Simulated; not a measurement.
# H_O in Li2O (Fm-3m), charge −1, part 2 of 2

How does the lattice of Li2O (Fm-3m) respond to H_O at charge −1, and which states lie at the filling edge? The model is a cell of 81 host atoms with 1 O taken out and 1 H put in.

Plane-wave PAW DFT, PBEsol and r2SCAN; relaxation and single points of a defect supercell at fixed charge in a uniform background.

So far: The structure; Relaxation, PBEsol.

**2. Relaxation, PBEsol (continued)**

Level of this step: plane-wave PAW DFT, PBEsol; relaxation of all atoms of a defect supercell at fixed charge in a uniform background; PAW set soft_1.

Relaxation path (22 of 25):

| step | energy less that of the first step (eV) | largest force component (eV/Å) |
| --- | --- | --- |
| 1 | 0.0000 | 0.9913 |
| 2 | -0.6899 | 0.3459 |
| 3 | -1.0374 | 0.2570 |
| 4 | -1.1922 | 0.3293 |
| 6 | -1.3663 | 0.3562 |
| 7 | -1.3893 | 0.0954 |
| 8 | -1.3905 | 0.0617 |
| 9 | -1.3966 | 0.0198 |
| 10 | -1.3968 | 0.0200 |
| 11 | -1.3973 | 0.0150 |
| 12 | -1.3976 | 0.0118 |
| 14 | -1.4084 | 0.1580 |
| 15 | -1.4481 | 0.3240 |
| 16 | -1.5437 | 0.5104 |
| 17 | -1.7200 | 0.7162 |
| 18 | -1.9544 | 0.8922 |
| 19 | -2.2260 | 0.9410 |
| 20 | -2.4947 | 0.7875 |
| 22 | -2.8255 | 0.1755 |
| 23 | -2.8392 | 0.1525 |
| 24 | -2.8601 | 0.0159 |
| 25 | -2.8601 | 0.0159 |

The atoms that moved most (Å, from the sites as typed, ahead of the random displacement, the mean shift of all atoms taken out):

| atom | dx | dy | dz | length |
| --- | --- | --- | --- | --- |
| H72 | 2.142 | 0.003 | 0.003 | 2.142 |
| O39 | -0.017 | 0.000 | -0.139 | 0.140 |
| O81 | -0.015 | -0.001 | 0.139 | 0.140 |
| O54 | -0.016 | -0.139 | 0.000 | 0.140 |
| O66 | -0.015 | 0.138 | -0.001 | 0.139 |
| Li43 | -0.064 | -0.045 | -0.045 | 0.090 |
| Li68 | -0.065 | -0.045 | 0.043 | 0.090 |
| Li62 | -0.066 | 0.043 | -0.044 | 0.090 |

The largest force component ends at 0.0159 eV/Å, within the tolerance of 0.02 eV/Å. The energy fell by 2.86 eV, counted from the randomly displaced start.

Neighbours of H72 at the end:

| atom | distance (Å) |
| --- | --- |
| Li71 | 1.849 |
| Li40 | 1.852 |
| Li34 | 1.853 |
| Li44 | 1.859 |
| Li43 | 1.978 |
| Li38 | 1.983 |
| Li53 | 1.983 |
| Li16 | 1.986 |

**3. Single point**

Defect states can disperse in a cell of this size, so the energy is taken again at a 2×2×2 shifted mesh, on the relaxed structure. This run also reports how far each state near the gap is spread.

The sampling is now a 2×2×2 shifted mesh.

Input file qm1.point/input.yaml:

```yaml
crystal:
  checkpoint: "../qm1.relax.run"
  host: checkpoint
total_charge: -1
basis:
  ecutwfc: 420
  xc_grid: 2
hamiltonian:
  xc: pbesol
  pseudopotentials: { kind: paw, paw: { folder: soft_1 }, xc_functional: pbe }
kpoints:
  mp_grid: { grid: [2, 2, 2], shift: [0.5, 0.5, 0.5] }
scf:
  occupations: { method: fermi_dirac, width: 0.01 }
  max_iter: 80
output:
  forces: true
  eigenvalues: true
  charged_corrections:
    epsilon: 2.94
    static_epsilon: 7.44
    defect_position: [0.666667, 0.333333, 0.666667]
  eigenstates: { localisation: true }
  populations: true
  band_densities: [{ bands: [v1, v1] }, { bands: [c1, c1] }]
  write_density: true
  write_potential: true
  volumetric_format: npy
checkpoint:
  read: "../qm1.relax.run"
  write: "../qm1.point.run"
  compress: false
  write_wavefunctions: false
  write_every: 100000
```

Run with:

```
$ dft run input.yaml --threads 4 --pin off --max-ram 7536MiB --backend cpu --events-out ev --progress --plain --runs-dir out
```

Numbers of over 12 decimals in the logs are rounded to 6 here.

Log:

```text
[...]
crystal.checkpoint: the structure is that of <dir>, a `relax` run, at its step 25: its result, under pbesol at a charge of -1 e; 81 atoms read, 0 with a starting moment; crystal.structure_sha256 for this input is
[...]
Crystal: 81 atoms, lattice volume = 647.690 Å³
Basis set: ecut = 420 eV, 12627 PW (Γ), exchange–correlation on 144×144×144 points (8 copies of the dense FFT grid, shifted against one another)
Bands: 241, of which v1, the nominal top of the filled ones, is band 160 counted from 1 (159 counted from 0)
Symmetry: 1 space group operations
[...]
k-points: 4 of 8 (time reversal used)
[...]
SCF iter   6: F=-25630.743579 eV  HF=-25630.743579 eV  |F-HF|=6.51e-9  |Δ(HF+E_count)|=   2.18e-8  Δρ=1.24e-6  dr2=1.19e-8  ethr=3.13e-11  ⟨swp⟩=21.2  Hψ=7537  notcnv=0
SCF 1 converged in 6 iterations: F = -25630.743579 eV  dr2 = 1.19e-8
[...]
SCF converged after 6 iterations
Free energy (F): -25630.743579 eV
[...]
Internal energy: -25630.743579 eV  (E = F + TS)
E sigma→0 (E₀):  -25630.743579 eV
Fermi energy:    7.058443 eV
[...]
--- Forces (eV/Å), atoms counted from 1 ---
  atom   1  Li     0.01333191    -0.00328734     0.00416097
  atom   2  Li    -0.00731081    -0.00689480    -0.00829524
  [... 15 atoms left out ...]
  atom  18  O      0.00893839     0.00730995     0.00348302
  [... 12 atoms left out ...]
  atom  31  Li    -0.00083608     0.01558861     0.01597036
  [... 2 atoms left out ...]
  atom  34  Li    -0.02164402    -0.00673456     0.01629994
  [... 5 atoms left out ...]
  atom  40  Li    -0.02457539     0.01898328    -0.00298390
  [... 3 atoms left out ...]
  atom  44  Li    -0.01256421     0.01563246     0.01132347
  [... 13 atoms left out ...]
  atom  58  Li     0.01509012    -0.00621511     0.00087973
  [... 3 atoms left out ...]
  atom  62  Li     0.01858489    -0.00661320     0.01847504
  [... 5 atoms left out ...]
  atom  68  Li     0.01830394     0.02344152    -0.00691513
  [... 2 atoms left out ...]
  atom  71  Li    -0.02044234    -0.00766151    -0.00530440
  atom  72  H     -0.01028364    -0.01538689    -0.01634085
  [... 9 atoms left out ...]
  max |Σ_I F_I| component: 1.86e-5 eV/Å
--- Charged-cell corrections in eV (Makov–Payne, q = -1.000 e, ε = 2.940 of the electrons, 7.440 with the ions) ---
[...]
E_corr1          = +0.817507  (monopole, q²α_M/2εL)
  F Makov-Payne    = n/a  (the rows are of the electrons' constant alone; dft place-levels tells what screens the charge)
[...]
--- Band table (eV) ---
[...]
[... further k-points left out ...]
--- Löwdin populations: 81 sites ---
  site symbol       q [e]
     0     Li      2.2841
     1     Li      2.2849
  [... 15 atoms left out ...]
    17      O      7.2783
  [... 12 atoms left out ...]
    30     Li      2.4192
  [... 2 atoms left out ...]
    33     Li      2.3712
  [... 5 atoms left out ...]
    39     Li      2.3711
  [... 3 atoms left out ...]
    43     Li      2.3709
  [... 13 atoms left out ...]
    57     Li      2.4175
  [... 3 atoms left out ...]
    61     Li      2.4168
  [... 5 atoms left out ...]
    67     Li      2.4166
  [... 2 atoms left out ...]
    70     Li      2.3706
    71      H      1.6482
  [... 9 atoms left out ...]
  spilling = 0.014578 (of n_electrons = 320.000000)
--- Band densities, each state counted as filled ---
  window                                       electrons  max residual (eV)  cut levels
  bands: [v1, v1]                               2.000000             3.5e-9           0
  bands: [c1, c1]                               2.000000             1.3e-4           0
```

It took 67 s on 4 threads of Arm Neoverse V1, shared host; peak memory 3 GiB.

Under PBEsol at a 2×2×2 shifted mesh the largest force component on this structure is 0.03 eV/Å.

States next to the filling edge at the first k-point, on the run's own zero (eigenstates.tsv). The participation number counts the atoms that a state is spread over, of 81; bands count from 0.

| spin | band | energy (eV) | occupation | participation | largest share on | share |
| --- | --- | --- | --- | --- | --- | --- |
| both | 154 | 2.555 | 2.00 | 28.0 | O21 | 0.07 |
| both | 155 | 2.558 | 2.00 | 27.7 | O33 | 0.07 |
| both | 156 | 2.736 | 2.00 | 29.8 | O48 | 0.06 |
| both | 157 | 2.738 | 2.00 | 29.9 | O66 | 0.06 |
| both | 158 | 3.960 | 2.00 | 7.3 | H72 | 0.32 |
| both | 159 | 6.004 | 2.00 | 14.5 | Li31 | 0.11 |
| both | 160 | 8.295 | 0.00 | 70.5 | Li71 | 0.03 |
| both | 161 | 8.353 | 0.00 | 66.5 | Li58 | 0.03 |
| both | 162 | 8.408 | 0.00 | 73.5 | Li68 | 0.02 |
| both | 163 | 8.493 | 0.00 | 64.2 | Li58 | 0.04 |
| both | 164 | 8.684 | 0.00 | 46.7 | Li68 | 0.05 |

Under PBEsol at the first k-point of a 2×2×2 shifted mesh, the highest filled state is spread over 15 of 81 atoms, and the lowest empty one, 2.29 eV above it, is spread over 71 of 81 atoms.

Valence electrons by atom (Löwdin), nearest atoms first, with the excess over far atoms of the same element, which can also hold differences between inequivalent host sites (the log counts sites from 0):

| atom | distance from the centre (Å) | electrons | excess |
| --- | --- | --- | --- |
| Li40 | 2.00 | 2.371 | 0.086 |
| Li71 | 2.00 | 2.371 | 0.085 |
| Li34 | 2.01 | 2.371 | 0.086 |
| Li44 | 2.01 | 2.371 | 0.086 |
| Li58 | 2.06 | 2.418 | 0.132 |
| Li68 | 2.07 | 2.417 | 0.131 |
| Li31 | 2.07 | 2.419 | 0.134 |
| Li62 | 2.07 | 2.417 | 0.131 |

Smooth density of the highest filled band in the ac plane at fractional y = 0.333, through the centre, with atoms of O within 0.45 Å of it.

Values in Å⁻³, 13 rows by 16 columns, each cell a mean:
```
0.00 0.00 0.00 0.00 0.00 0.00 0.00 0.00 0.00 0.00 0.00 0.00 0.00 0.00 0.00 0.00
0.00 0.00 0.00 0.00 0.00 0.00 0.00 0.00 0.00 0.00 0.00 0.00 0.00 0.00 0.00 0.00
0.00 0.00 0.00 0.00 0.00 0.00 0.00 0.01 0.02 0.03 0.03 0.02 0.01 0.00 0.00 0.00
0.00 0.00 0.00 0.00 0.00 0.02 0.00 0.02 0.05 0.07 0.07 0.07 0.05 0.01 0.00 0.02
0.02 0.01 0.00 0.00 0.01 0.03 0.02 0.01 0.04 0.08 0.10 0.10 0.08 0.04 0.01 0.03
0.00 0.00 0.00 0.00 0.00 0.00 0.00 0.00 0.01 0.04 0.08 0.10 0.09 0.05 0.01 0.00
0.00 0.00 0.00 0.00 0.00 0.00 0.00 0.00 0.00 0.01 0.02 0.04 0.05 0.03 0.01 0.00
0.00 0.00 0.00 0.00 0.00 0.00 0.00 0.00 0.00 0.00 0.01 0.01 0.01 0.00 0.00 0.01
0.02 0.00 0.00 0.00 0.00 0.00 0.00 0.00 0.00 0.00 0.03 0.02 0.00 0.00 0.00 0.03
0.01 0.01 0.00 0.00 0.00 0.00 0.00 0.00 0.00 0.00 0.01 0.01 0.00 0.00 0.00 0.00
0.00 0.00 0.00 0.00 0.00 0.00 0.00 0.00 0.00 0.00 0.00 0.00 0.00 0.00 0.00 0.00
0.00 0.00 0.00 0.00 0.00 0.00 0.00 0.00 0.00 0.00 0.00 0.00 0.00 0.00 0.00 0.00
0.00 0.00 0.00 0.00 0.01 0.02 0.00 0.00 0.00 0.00 0.02 0.01 0.00 0.00 0.00 0.00
```
Columns run along a (9.7 Å), rows up along c (9.7 Å). Atoms in or near the plane, at fractional coordinates: O at (0.00, 0.00), O at (0.00, 0.33), O at (0.00, 0.66), O at (0.32, 0.01), O at (0.34, 0.33), O at (0.33, 0.66), O at (0.68, 0.01), O at (0.67, 0.33).

Smooth density of the lowest empty band in the ac plane at fractional y = 0.333, through the centre, with atoms of O within 0.45 Å of it.

Ten steps, logarithmic in the rise over the least value, from '_' (0.01 × 1e-2 Å⁻³) to '@' (2.42 × 1e-2 Å⁻³), each cell a mean:
```
%%##--::====----**@@%%==....::..--##@@##----====--::**
====::::==++++==::==++--__________::++==..--==++++--::
--::--==++++++++==--::::::::..__..::::::::--++++++++==
======++++++++++++++==========----==========++++++++++
==++++++++++++======++++++++++======++****++++++======
--====++++==--------==++******++====++******++==--::::
++==========::--**##====++****++======********==::++**
@@##========--++%%@@%%--==******++--==++******++--##@@
@@##==--========##@@@@++--++****++======++****++==++@@
**++----==========++++----++******++++++++******++====
--::--====++++++==--::--==++++****************++++++==
++====++++++++==++++++++++++++++++++**********++++==++
==++++++++====--====++****++++==--==++**####**++------
--==++++++==--::::--==++**++==--::----++******++::----
**----==++==::==**++--==++++==::==####====++**==--**%%
@@++::======::++%%%%**::======--++%%@@%%--==++==--**@@
%%**--==++++====**%%##==--========**%%##==--==++----##
====--==++++++====++++----==++++========----++++++==--
----::--++++**++==--::--====++++++==--::--==++++++++==
====----==++++++++========++++++++====----==++++++++++
======--::--========++++++++========------==++++======
--====--....----::::==++++++==::::----::::--====--::::
**==----::..::++**++----====--::==++**==..::----::++**
@@##--::--::::++%%@@##--------::++@@@@**--::----::++%%
```
Columns run along a (9.7 Å), rows up along c (9.7 Å). Atoms in or near the plane, at fractional coordinates: O at (0.00, 0.00), O at (0.00, 0.33), O at (0.00, 0.66), O at (0.32, 0.01), O at (0.34, 0.33), O at (0.33, 0.66), O at (0.68, 0.01), O at (0.67, 0.33).

Electrostatic potential energy in the ac plane at fractional y = 0.333, through the centre, with atoms of O within 0.45 Å of it. With pseudopotentials it is smooth inside the atoms' cores, unlike the true potential.

Values in eV, 13 rows by 16 columns, each cell a mean:
```
-25  -5   5   3  -1 -19  -6   5   1   4  -8 -20   2   4   4  -6
  5   5   5   0   2   5   5   5   0  -2   5   5   5   3  -1   4
  4  -2   1   5   5   5   2   0   5   6   6   3  -1   4   5   5
-11   3   1   5 -13 -16   3   3   5   8   8   7   4   4   5 -18
-32  -7   5   5  -8 -31 -16   6   5   7   8   8   8   5   6 -16
  0   3   5  -1   2   1   1   5   1   2   7   8   8   4   0   4
  4   1   3   4   3   5   2   2   4   3   5   4   3   5   4   4
  0   1   0   5  -4  -4   3  -2   4   1  -6   3  -1   2   5  -7
-31  -2   5   5 -13 -33 -12   5   5  -3 -32 -23   4   4   5 -25
-12  -2   5   0   3  -8  -7   6   1   2  -4 -12   4   3   1   2
  5   4   5   2   2   5   5   5   3   1   5   4   4   4   0   3
  4  -1   0   5   0   4   2  -2   4   5   0   3  -3   2   6   2
-23   2   4   4 -23 -27  -1   3   4  -1 -30 -19   3   4   4 -27
```
Columns run along a (9.7 Å; values clipped at the 3rd and 97th percentile), rows up along c (9.7 Å). Atoms in or near the plane, at fractional coordinates: O at (0.00, 0.00), O at (0.00, 0.33), O at (0.00, 0.66), O at (0.32, 0.01), O at (0.34, 0.33), O at (0.33, 0.66), O at (0.68, 0.01), O at (0.67, 0.33).

**4. Single point, r2SCAN**

r2SCAN on the same structure is run to see how far the result rests on the functional, though not on the errors that semilocal functionals share; the sampling changes too, to one point at (¼, ¼, ¼), so differences hold both changes. This run also reports how far each state near the gap is spread.

The sampling is now one point at (¼, ¼, ¼).

Input file qm1.r2scan/input.yaml:

```yaml
crystal:
  checkpoint: "../qm1.relax.run"
  host: checkpoint
total_charge: -1
basis:
  ecutwfc: 500
  xc_grid: 2
hamiltonian:
  xc: r2scan
  pseudopotentials: { kind: paw, paw: { folder: soft_1 } }
kpoints:
  mp_grid: { grid: [1, 1, 1], shift: [0.25, 0.25, 0.25] }
scf:
  occupations: { method: fermi_dirac, width: 0.01 }
  max_iter: 80
output:
  forces: true
  eigenvalues: true
  charged_corrections:
    epsilon: 2.94
    static_epsilon: 7.44
    defect_position: [0.666667, 0.333333, 0.666667]
  eigenstates: { localisation: true }
  populations: true
  band_densities: [{ bands: [v1, v1] }, { bands: [c1, c1] }]
  write_density: true
  write_potential: true
  volumetric_format: npy
checkpoint:
  write: "../qm1.r2scan.run"
  compress: false
  write_wavefunctions: false
  write_every: 100000
```

Log:

```text
[...]
Crystal: 81 atoms, lattice volume = 647.690 Å³
Basis set: ecut = 500 eV, 16457 PW (Γ), exchange–correlation on 144×144×144 points (8 copies of the dense FFT grid, shifted against one another)
Bands: 241, of which v1, the nominal top of the filled ones, is band 160 counted from 1 (159 counted from 0)
Symmetry: 1 space group operations
[...]
k-points: 1
[...]
SCF iter   1: F=—  HF=-25943.031311 eV  |F-HF|=—  |Δ(HF+E_count)|=         —  Δρ=5.32e-2  dr2=1.67e1  dr2_τ=1.60e0  ethr=3.10e-3  ⟨swp⟩=5.0  Hψ=942  notcnv=0  defer=56
[...]
SCF iter   9: F=-25955.011739 eV  HF=-25955.011739 eV  |F-HF|=6.54e-9  |Δ(HF+E_count)|=   8.05e-7  Δρ=3.61e-6  dr2=7.71e-8  dr2_τ=6.39e-9  ethr=3.13e-11  ⟨swp⟩=22.0  Hψ=2171  notcnv=0
SCF 1 converged in 9 iterations: F = -25955.011739 eV  dr2 = 7.71e-8
[...]
SCF converged after 9 iterations
Free energy (F): -25955.011739 eV
[...]
max |Σ_I F_I| component: 2.29e-2 eV/Å
[...]
E_corr1          = +0.817507  (monopole, q²α_M/2εL)
[...]
--- Band table (eV) ---
[...]
--- Löwdin populations: 81 sites ---
  site symbol       q [e]
     0     Li      2.2675
     1     Li      2.2671
[...]
17      O      7.3269
[...]
30     Li      2.4019
[...]
33     Li      2.3626
[...]
39     Li      2.3625
[...]
43     Li      2.3657
[...]
57     Li      2.4126
  [... 3 atoms left out ...]
    61     Li      2.4152
  [... 5 atoms left out ...]
    67     Li      2.4151
  [... 2 atoms left out ...]
    70     Li      2.3460
    71      H      1.6752
  [... 9 atoms left out ...]
  spilling = 0.013413 (of n_electrons = 320.000000)
--- Band densities, each state counted as filled ---
  window                                       electrons  max residual (eV)  cut levels
  bands: [v1, v1]                               2.000000             1.2e-9           0
  bands: [c1, c1]                               2.000000             8.8e-5           0
[key lines of the parts left out:]
Fermi energy:    7.445029 eV
```

Wall time 27 s (4 threads); peak memory 1.5 GiB.

Under r2SCAN at one point at (¼, ¼, ¼) the largest force component on this structure is 0.06 eV/Å.

Under r2SCAN at one point at (¼, ¼, ¼), the highest filled state is spread over 13 of 81 atoms, and the lowest empty one, 2.81 eV above it, is spread over 59 of 81 atoms.

Smooth density of the highest filled band in the ac plane at fractional y = 0.333, through the centre, with atoms of O within 0.45 Å of it.

Ten steps, logarithmic in the rise over the least value, from '0' (0.00 Å⁻³) to '9' (0.12 Å⁻³), each cell a mean:
```
000000122441123203421100000
000000000011023300100000000
000000000011111101110000000
000000000012344334432000000
000000000013566666665310000
011011002103577888877531120
222112224632578999998753255
654222356872478999999875258
654322346674257999999986336
312221123222036899999987412
000111011100003688999987410
000000000000000357888886410
000000000000000024667765310
100000000000000122234443123
510000000000000036630110157
620000001100000016762000157
564210000100000125642000013
354311000000000124541000000
123221000000000012331000000
001111000000000001111000000
000000000000000000000000000
000000001100000121000000000
000000113410000135210000000
100001135640121036631100001
```
Columns run along a (9.7 Å), rows up along c (9.7 Å). Atoms in or near the plane, at fractional coordinates: O at (0.00, 0.00), O at (0.00, 0.33), O at (0.00, 0.66), O at (0.32, 0.01), O at (0.34, 0.33), O at (0.33, 0.66), O at (0.68, 0.01), O at (0.67, 0.33).

From the caveats of place-levels on the PBEsol run of this state at a 2×2×2 shifted mesh, each cut to its opening words:

- charge −1: its alignment with the host at atomic sites is doubtful: the mean over the far sites moves by +0.1278 eV from their farther parts to their nearer, more than [...]
- charge −1: the far atoms show a dipole or second moment of the defect's charge, for which the correction takes or leaves out 0.185 eV: further moments aren't read, and [...]

**5. Summary of results**

```
charge                                                                     : −1
total moment                                                               : none, the run has no spin polarisation
energy gained in the first finished relaxation of this state as set up     : 2.86 eV, from the randomly displaced start
largest displacement from the ideal sites (PBEsol)                         : 2.14 Å
neighbours of H72 (PBEsol)                                                 : Li 1.85, Li 1.85, Li 1.85, Li 1.86, Li 1.98, Li 1.98, Li 1.98, Li 1.99 Å
correction by place-levels, image charge and alignment (PBEsol)            : 0.32 eV
move of H72 off its site                                                   : 2.14 Å
highest filled state at the first k-point (PBEsol, 2×2×2 shifted mesh)     : spread over 15 of 81 atoms
lowest empty state at the first k-point (PBEsol, 2×2×2 shifted mesh)       : 2.29 eV above it, spread over 71 of 81 atoms
highest filled state at the first k-point (r2SCAN, one point at (¼, ¼, ¼)) : spread over 13 of 81 atoms
lowest empty state at the first k-point (r2SCAN, one point at (¼, ¼, ¼))   : 2.81 eV above it, spread over 59 of 81 atoms
```

What this shows: At charge −1 the cell relaxes by 2.86 eV from its start (a figure that depends in part on that start) in its first finished relaxation; after the last one (PBEsol) atoms stand up to 2.14 Å from the ideal sites; at the first k-point (PBEsol, 2×2×2 shifted mesh) the highest filled state is spread over 15 of 81 atoms and the lowest empty one lies 2.29 eV above it. place-levels (PBEsol) holds charge −1 at 0 μB, and puts (0/−1) at 3.64 eV (no change of the lowest state) above the valence top, with a gap of 4.88 eV. The energy fell by 2.860 eV from the randomly displaced start; against the sites as typed, H72 ends farthest off, by 2.14 Å, once the mean shift is taken out. H72 ends 2.14 Å from where it was put, so the defect's name tells the start alone. Against a neutral run at the same places, place-levels reads the difference in charge as narrow (1.00 Å where it is widest against the cell, wide from 1.37 Å); the carrier so read can be that of either run. Keep in mind (PBEsol results): PBEsol makes the gap too small and tends to spread out bound carriers.

[Logs are printed without paths, hosts, clocks, repeated set-up lines and the standing remarks that a program may print on its own settings, such as how far it seeks lower states.]

[Hosts, paths, dates, database ids (printed as entryN), source tags and the programs' standing remarks are cut or masked in the printed files.]

[A defect's name tells the site on which it was built; relaxed atoms can leave that site.]

[For some hosts the program warned that the k-mesh of the response run may be too coarse for force constants and the static dielectric constant; such warnings are not shown here.]
